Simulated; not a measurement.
# SrO (Fm-3m):V_O-V_Sr, thermodynamic levels from a 54-atom cell

Charge states of V_O-V_Sr in SrO (Fm-3m), set against the band edges. Model: a cell of 54 host atoms with 1 O and 1 Sr taken out.

Calculated with an electronic-structure code; place-levels on r2SCAN runs: charge-transition levels and formation energies with image-charge correction and potential alignment at the atomic sites; PAW set soft_1.

## (1) The structure

The cell holds 52 atoms: 26 Sr and 26 O. Cell: a = 10.947 Å, b = 10.947 Å, c = 10.947 Å, α = 60.0°, β = 60.0°, γ = 60.0°. It derives from SrO (space group Fm-3m). Nearest the centre at fractional (0.583, 0.583, 0.417): O33 at 2.88 Å, O45 at 2.88 Å, Sr30 at 2.88 Å, Sr42 at 2.88 Å, O35 at 2.88 Å, O47 at 2.88 Å, Sr32 at 2.88 Å, Sr44 at 2.88 Å.

As a file:

```xyz
52
Lattice="0.0000 7.7404 7.7404 7.7404 0.0000 7.7404 7.7404 7.7404 0.0000" Properties=species:S:1:pos:R:3 pbc="T T T"
Sr    2.5801    2.5801    2.5801
O     0.0000    0.0000    0.0000
Sr    5.1603    5.1603    2.5801
O     2.5801    2.5801    0.0000
Sr    7.7404    7.7404    2.5801
O     5.1603    5.1603    0.0000
Sr    5.1603    2.5801    5.1603
O     2.5801    0.0000    2.5801
Sr    7.7404    5.1603    5.1603
O     5.1603    2.5801    2.5801
Sr   10.3205    7.7404    5.1603
O     7.7404    5.1603    2.5801
Sr    7.7404    2.5801    7.7404
O     5.1603    0.0000    5.1603
Sr   10.3205    5.1603    7.7404
O     7.7404    2.5801    5.1603
Sr   12.9007    7.7404    7.7404
O    10.3205    5.1603    5.1603
Sr    2.5801    5.1603    5.1603
O     0.0000    2.5801    2.5801
Sr    5.1603    7.7404    5.1603
O     2.5801    5.1603    2.5801
Sr    7.7404   10.3205    5.1603
O     5.1603    7.7404    2.5801
Sr    5.1603    5.1603    7.7404
O     2.5801    2.5801    5.1603
O     5.1603    5.1603    5.1603
Sr   10.3205   10.3205    7.7404
O     7.7404    7.7404    5.1603
Sr    7.7404    5.1603   10.3205
O     5.1603    2.5801    7.7404
Sr   10.3205    7.7404   10.3205
O     7.7404    5.1603    7.7404
Sr   12.9007   10.3205   10.3205
O    10.3205    7.7404    7.7404
Sr    2.5801    7.7404    7.7404
O     0.0000    5.1603    5.1603
Sr    5.1603   10.3205    7.7404
O     2.5801    7.7404    5.1603
Sr    7.7404   12.9007    7.7404
O     5.1603   10.3205    5.1603
Sr    5.1603    7.7404   10.3205
O     2.5801    5.1603    7.7404
Sr    7.7404   10.3205   10.3205
O     5.1603    7.7404    7.7404
Sr   10.3205   12.9007   10.3205
O     7.7404   10.3205    7.7404
Sr    7.7404    7.7404   12.9007
O     5.1603    5.1603   10.3205
Sr   10.3205   10.3205   12.9007
Sr   12.9007   12.9007   12.9007
O    10.3205   10.3205   10.3205
```

Known beforehand: the electronic dielectric constant, 3.86, and the static one, 21.43, computed on the host (DFPT, PBEsol, on the r2SCAN cell), and a cell off the functional's own equilibrium shifts the ionic part.

The cell's shortest repeat is 10.9 Å.

## (2) The runs of each charge state

Levels follow from differences of total energies between charge states, each relaxed by itself.

Each atom starts 0.05 Å or so off its site in a random direction: a symmetric start keeps its symmetry, and would miss off-centre moves and Jahn–Teller distortions. Forces are taken at one point at (¼, ¼, ¼). The cell holds 1 electron more than the neutral one, with a uniform background that keeps it neutral on the whole. The electron count is odd, so at least one spin is unpaired; this run locks the moment at 1 μB.

The sampling was tested on the host first: at the k-points planned (1x1x1 shifted 0.25 0.25 0.25) its energy lies 0.003 eV an atom from the dense-mesh value, under the bound of 0.02 eV set for this test; that bounds the host's error, not the defect's.

One of the inputs; charge, spin and start change from state to state.

The input, qm1_M1.relax/input.yaml:

```yaml
crystal:
  lattice:
    - [0.0, 2.58013597, 2.58013597]
    - [2.58013597, 0.0, 2.58013597]
    - [2.58013597, 2.58013597, 0.0]
  atoms:
    - { symbol: Sr, position: [0.5, 0.5, 0.5] }
    - { symbol: O, position: [0.0, 0.0, 0.0] }
  supercell: [3, 3, 3]
  defects: [{ vacancy: 51 }, { vacancy: 26 }]
total_charge: -1
basis:
  ecutwfc: 500
  xc_grid: 2
hamiltonian:
  xc: r2scan
  pseudopotentials: { kind: paw, paw: { folder: soft_1 } }
kpoints:
  mp_grid: { grid: [1, 1, 1], shift: [0.25, 0.25, 0.25] }
magnetization:
  spin_polarized: true
  initial_magnetization: 1
  spin_locking: { lock_magnetization: hard }
scf:
  occupations: { method: fixed }
  max_iter: 60
output:
  forces: true
  charged_corrections:
    epsilon: 3.86
    static_epsilon: 21.43
    defect_position: [0.583333, 0.583333, 0.416667]
relax:
  f_tol: 0.02
  max_steps: 80
  random_displacement: { amplitude: 0.05, seed: 7881 }
checkpoint:
  write: "../qm1_M1.relax.run"
  compress: false
  write_wavefunctions: true
  write_every: 100000
```

Run with:

```
dft run input.yaml --threads 4 --pin off --max-ram 15073MiB --backend cpu --events-out ev --progress --plain --runs-dir out
```

The relaxed structure is kept and the sampling changed to a 2×2×2 shifted mesh.

The run of this state that the levels use, under r2SCAN:

The input, qm1_M1.point/input.yaml:

```yaml
crystal:
  checkpoint: "../qm1_M1.relax.run"
  host: checkpoint
total_charge: -1
basis:
  ecutwfc: 500
  xc_grid: 2
hamiltonian:
  xc: r2scan
  pseudopotentials: { kind: paw, paw: { folder: soft_1 } }
kpoints:
  mp_grid: { grid: [2, 2, 2], shift: [0.5, 0.5, 0.5] }
magnetization:
  spin_polarized: true
  initial_magnetization: 1
  spin_locking: { lock_magnetization: hard }
scf:
  occupations: { method: fermi_dirac, width: 0.01 }
  max_iter: 60
output:
  forces: true
  eigenvalues: true
  charged_corrections:
    epsilon: 3.86
    static_epsilon: 21.43
    defect_position: [0.583333, 0.583333, 0.416667]
  eigenstates: { localisation: true }
  populations: true
  efg: {}
checkpoint:
  read: "../qm1_M1.relax.run"
  write: "../qm1_M1.point.run"
  compress: false
  write_wavefunctions: false
  write_every: 100000
```

Relaxations under r2SCAN at one point at (¼, ¼, ¼); times on 4 threads of Arm Neoverse V2, shared host:

```tsv
charge	moment (μB)	occupations	outcome	steps	largest displacement against the far atoms (Å)	time
−1	1	fixed	converged	5	0.22	3.3 min
0	0	fixed	converged	4	0.21	89 s
0	2	fixed	converged	5	0.23	5.1 min
+1	1	fixed	converged	6	0.21	6.1 min
```

Single points under r2SCAN at a 2×2×2 shifted mesh; times on 4 threads of Arm Neoverse V2, shared host:

```tsv
charge	moment (μB)	occupations	outcome	time
−1	1	fermi-dirac	converged	3.8 min
0	0	fermi-dirac	converged	1.9 min
0	2	fermi-dirac	converged	5.8 min
+1	1	fermi-dirac	converged	4.6 min
```

Distances (Å) from the ideal centre to the nearest atoms after relaxation with r2SCAN:

```tsv
charge	moment (μB)	1.	2.	3.	4.	5.	6.
−1	1	Sr 2.95	Sr 2.95	Sr 2.96	Sr 2.96	O 3.07	O 3.07
0	0	Sr 3.03	Sr 3.03	Sr 3.04	Sr 3.04	O 3.05	O 3.06
0	2	Sr 2.96	Sr 2.97	Sr 2.97	Sr 2.97	O 3.07	O 3.07
+1	1	Sr 3.05	Sr 3.05	O 3.05	Sr 3.05	O 3.05	Sr 3.05
```

## (3) place-levels, r2SCAN

A charged cell interacts with its images and the background, and its potential has another zero than the host's. place-levels removes the first by a point-charge model, screened by the static dielectric constant since the ions have relaxed around the charge, and the second by comparing potentials at atoms far from the defect.

The host is a run of the defect-free crystal in the same cutoffs, grids and k-points, so that basis and sampling errors cancel in part in the differences. Its band edges come from a run of the primitive cell that searches the zone for them. Chemical potentials are energies per atom of O (O2 molecule) and Sr (fcc), run with the same functional and cutoff.

The input, levels.point.yaml:

```yaml
host:
  run: host.point.run
  levels_from: { run: edges.point.run }
states: [qm1_M1.point.run, q0.point.run, q0_M2.point.run, qp1_M1.point.run]
geometry_from:
  qm1_M1.point.run: qm1_M1.relax.run
  q0.point.run: q0.relax.run
  q0_M2.point.run: q0_M2.relax.run
  qp1_M1.point.run: qp1_M1.relax.run
chemical_potentials:
  O:
    energy: -565.989614
    dataset: <sha256 of the dataset>
  Sr:
    energy: -3555.131429
    dataset: "<sha256 of the dataset>"
epsilon: 3.86
static_epsilon: 21.43
vertical:
  - { from: qm1_M1.point.run, to: qm1_M1.point_neutral.run }
  - { from: qp1_M1.point.run, to: qp1_M1.point_neutral.run }
```

Run with:

```
dft place-levels levels.point.yaml -- --threads 4 --pin off --max-ram 15073MiB
```

Numbers of over 12 decimals in the logs are rounded to 6 here.

Log:

```text
[... repeated set-up lines and file paths are left out, and long positions are rounded to six places ...]
(+1/0) 0.086 eV above the valence edge, 3.713 eV under the conduction edge
(0/-1) 2.312 eV above the valence edge, 1.487 eV under the conduction edge
formation energy of charge +1: +9.279 eV with the Fermi level at the valence edge
formation energy of charge 0: +9.366 eV with the Fermi level at the valence edge
formation energy of charge -1: +11.677 eV with the Fermi level at the valence edge
vertical -1 to 0: no energy, since no alignment is typed
  the change from vertical[0].from (qm1_M1.point.run) to vertical[0].to (qm1_M1.point_neutral.run): by its potential at epsilon 3.86 it stands at 0.686 0.685 0.314, with an rms radius of about 1.1 Å (0.6 0.6 0.6 Å across the planes of the cell's vectors); [...]
vertical +1 to 0: no energy, since no alignment is typed
  the change from vertical[1].from (qp1_M1.point.run) to vertical[1].to (qp1_M1.point_neutral.run): by its potential at epsilon 3.86 it stands at 0.496 0.498 0.500, with an rms radius of about 4.7 Å (2.7 2.7 2.7 Å across the planes of the cell's vectors); [...]
  edges by r2scan of host.levels_from (edges.point.run), its mesh sampled to repeats of 32.84 Å (the valence edge +0.086 eV and the conduction edge -0.223 eV from those of the host's own run), gap 3.799 eV; the host is sampled to repeats of 21.89 Å
  the defect's cells are sampled to repeats of 21.89 Å, like sampling
  charge +1: -107308.0626 eV with its correction of -0.425 eV, at epsilon 21.43, aligned at sites: -0.5248 eV, mean over 10 atomic sites at or beyond 5.47 Å from the defect at [0.5833, 0.5833, 0.4167], with -0.000000 for the charge's moments and without [...]
  states[3] (qp1_M1.point.run): levels filled in part (TS 0.003 eV): its energy is of no whole electron's
  charge 0: +0.000 eV for its dipole among its images, +4.856 omitted
  charge -1: -107290.6328 eV with its correction of +0.565 eV, at epsilon 21.43, aligned at sites: -0.4651 eV, mean over 10 atomic sites at or beyond 5.47 Å from the defect at [0.5833, 0.5833, 0.4167], with -0.000000 for the charge's moments and without [...]
  charge 0: states[2] (q0_M2.point.run) stands 2.129 eV higher, with a moment of 2.00 μB against 0.00
  states[2] (q0_M2.point.run): levels filled in part (TS 0.002 eV): its energy is of no whole electron's
  of states[3] (qp1_M1.point.run): it parts from the run at its places by a charge that spreads by about 2.7 Å along one vector (1.5 Å or more is wide), by its potential at epsilon 3.86, taken for that of held ions (one typed too small widens it), where the [...]
  of states[1] (q0.point.run): its alignment with the host at atomic sites is doubtful: the cell is too small to show whether the defect's potential has decayed: take a larger one; [...]
  of states[0] (qm1_M1.point.run): its alignment with the host at atomic sites is doubtful: the cell is too small to show whether the defect's potential has decayed: take a larger one; [...]
  of states[2] (q0_M2.point.run): its alignment with the host at atomic sites is doubtful: the cell is too small to show whether the defect's potential has decayed: take a larger one; [...]
  of vertical[0].from (qm1_M1.point.run): stability_check_not_made
  vertical[1].from (qp1_M1.point.run): levels filled in part (TS 0.003 eV): its energy is of no whole electron's
  of vertical[1].from (qp1_M1.point.run): stability_check_not_made; [...]
```

It took 0.36 s on 4 threads of Arm Neoverse V2, shared host.

Levels between the charges placed, in eV above the valence top:

```tsv
	gap (eV)	(+1/0)	(0/−1)
r2SCAN	3.80	0.09	2.31
```

Corrections by state:

```tsv
charge	moment (μB)	image terms and alignment (eV)	band filling (eV)	ε used	over the lowest of its charge, as the program ranks them, band filling apart (eV)
+1	1.0	-0.425	-	21.43	0.000
0	0.0	0.000	-	-	0.000
−1	1.0	0.565	-	21.43	0.000
0	2.0	0.000	-	-	2.129
```

The charged structures listed were also run neutral, and place-levels reads from each pair, by the potential or the spins, how wide the charge is by which they differ; that can be the carrier of either run.

```tsv
charge	rms radius (Å)	spread where it is widest against the cell (Å)	wide from (Å)	reading
+1	4.7	2.69	1.55	wide
−1	1.1	0.64	1.55	narrow
```

The neutral runs of these pairs need not share the spin of the lowest neutral state, and very wide values only mean spread over the cell.

From the program's caveats on the states, each cut to its opening words:

- charge +1 (1 μB): it parts from the run at its places by a charge that spreads by about 2.7 Å along one vector (1.5 Å or more is wide), by its potential at epsilon 3.86, taken [...]
- charge +1 (1 μB), 0, −1 (1 μB), 0 (2 μB): its alignment with the host at atomic sites is doubtful: the cell is too small to show whether the defect's potential has decayed: take a larger one
- charge +1 (1 μB): the far atoms show a dipole or second moment of the defect's charge, for which the correction takes or leaves out 8.54 eV: further moments aren't read, and the [...]
- charge +1 (1 μB), −1 (1 μB), 0 (2 μB): flagged: stability check not made
- charge 0: the far atoms show a dipole or second moment of the defect's charge, for which the correction takes or leaves out 4.856 eV: further moments aren't read, and [...]
- charge −1 (1 μB): the far atoms show a dipole or second moment of the defect's charge, for which the correction takes or leaves out 2.453 eV: further moments aren't read, and [...]
- charge 0 (2 μB): the far atoms show a dipole or second moment of the defect's charge, for which the correction takes or leaves out 7.096 eV: further moments aren't read, and [...]
- charge 0 (2 μB): its moments are held at its close (magnetization.spin_locking), by a field of 1.108 eV a Bohr magneton, and its energy and levels are of the state that this [...]

The host's formation energy from the elements is -2.976 eV per atom; it sets how far the chemical potentials can move.

Limit set by the element alone; other compounds of these elements are not counted. Chemical potentials from the elements' reference states: O 0.00 eV, Sr -5.95 eV. Formation energies (O-rich), with the Fermi level at the valence top and at the conduction bottom (gap 3.80 eV):

```tsv
charge	at valence top (eV)	at conduction bottom (eV)	correction included (eV)
+1	3.33	7.13	-0.43
0	3.41	3.41	0.00
−1	5.73	1.93	0.56
```

```tsv
Fermi level (eV)	lowest formation energy (eV)
0.00	3.33
0.35	3.41
0.69	3.41
1.04	3.41
1.38	3.41
1.73	3.41
2.07	3.41
2.42	3.31
2.76	2.96
3.11	2.62
3.45	2.27
3.80	1.93
```

Limit set by the element alone; other compounds of these elements are not counted. Chemical potentials from the elements' reference states: Sr 0.00 eV, O -5.95 eV. Formation energy by charge state (Sr-rich; gap 3.80 eV):

```tsv
charge	at valence top (eV)	at conduction bottom (eV)	correction included (eV)
+1	3.33	7.13	-0.43
0	3.41	3.41	0.00
−1	5.73	1.93	0.56
```

Fermi level (eV), lowest formation energy (eV) and a bar from the least value:
```
     0.00       3.33 ############################
     0.35       3.41 ##############################
     0.69       3.41 ##############################
     1.04       3.41 ##############################
     1.38       3.41 ##############################
     1.73       3.41 ##############################
     2.07       3.41 ##############################
     2.42       3.31 ############################
     2.76       2.96 #####################
     3.11       2.62 ##############
     3.45       2.27 #######
     3.80       1.93
```

## (4) The same at the relaxations' own k-points

The relaxations' own energies give the levels at their sampling, for comparison.

The input, levels.relax_mesh.yaml:

```yaml
host:
  run: host.relax.run
  levels_from: { run: edges.relax.run }
states: [qm1_M1.relax.run, q0.relax.run, q0_M2.relax.run, qp1_M1.relax.run]
chemical_potentials:
  O:
    energy: -565.989614
    dataset: <sha256 of the dataset>
  Sr:
    energy: -3555.131429
    dataset: "<sha256 of the dataset>"
```

Run with:

```
dft place-levels levels.relax_mesh.yaml -- --threads 4 --pin off --max-ram 15073MiB
```

Log:

```text
(+1/0) 0.151 eV above the valence edge, 3.648 eV under the conduction edge
(0/-1) 2.279 eV above the valence edge, 1.519 eV under the conduction edge
formation energy of charge +1: +9.186 eV with the Fermi level at the valence edge
formation energy of charge 0: +9.337 eV with the Fermi level at the valence edge
formation energy of charge -1: +11.616 eV with the Fermi level at the valence edge
  edges by r2scan of host.levels_from (edges.relax.run), its mesh sampled to repeats of 32.84 Å (the valence edge +0.075 eV and the conduction edge -0.477 eV from those of the host's own run), gap 3.799 eV; the host is sampled to repeats of 10.95 Å
[... the lines on each state left out ...]
```

Run time: 0.13 s. Hardware: 4 threads.

Levels between neighbouring charges, in eV above the valence top:

```tsv
	gap (eV)	(+1/0)	(0/−1)
one point at (¼, ¼, ¼)	3.80	0.15	2.28
a 2×2×2 shifted mesh	3.80	0.09	2.31
```

Going from one point at (¼, ¼, ¼) to a 2×2×2 shifted mesh moves the levels that carry no band-filling term by up to 0.06 eV and formation energies against the elements by up to 0.09 eV.

## (5) Outcome

```yaml
gap_of_the_host: 3.80 eV (r2SCAN)
level_plus_1_over_0: 0.09 eV above the valence top
level_0_minus_1: 2.31 eV above the valence top
lowest_of_the_charges_placed_just_above_the_valence_top_0p02_ev: +1
lowest_of_the_charges_placed_just_below_the_conduction_bottom_0p02_ev: −1
lowest_formation_energy_at_mid_gap_of_the_charges_run_o_rich: 3.41 eV
lowest_formation_energy_at_mid_gap_of_the_charges_run_sr_rich: 3.41 eV
```

Of the charges placed (−1, 0 and +1), the lowest changes at 0.09 eV (+1/0) and 2.31 eV (0/−1) above the valence top, in a gap of 3.80 eV. (+1/0) lies nearer to a band edge than the share of the finite-size correction in it (0.43 eV), and that correction holds for a localised charge alone. (+1/0) lies 0.09 eV from a band edge, less than the doubt on such levels. Charges above +1 and below −1 were not placed, so these runs say nothing of levels that involve them. States placed: +1 at 1 μB; 0 at 0 μB and 2 μB; −1 at 1 μB. Other spin states or structures, where not listed, weren't placed. Going from one point at (¼, ¼, ¼) to a 2×2×2 shifted mesh moves the levels that carry no band-filling term by up to 0.06 eV and formation energies against the elements by up to 0.09 eV. The program doubts the alignment of potentials for at least one state, a sign that the cell is small. What this leaves open: r2SCAN makes the gap too small and tends to spread out bound carriers; where a gas molecule sets a chemical potential or the host's formation energy, its binding is uncorrected.

[Logs are printed without paths, hosts, clocks, repeated set-up lines and the standing remarks that a program may print on its own settings, such as how far it seeks lower states.]

[Hosts, paths, dates, database ids (printed as entryN), source tags and the programs' standing remarks are cut or masked in the printed files.]

[Where a table of states has a column of steps, it counts the stored structures, which are thinned; the runs took as many ionic steps or more.]

[A defect's name tells the site on which it was built; relaxed atoms can leave that site.]

[For some hosts the program warned that the k-mesh of the response run may be too coarse for force constants and the static dielectric constant; such warnings are not shown here.]
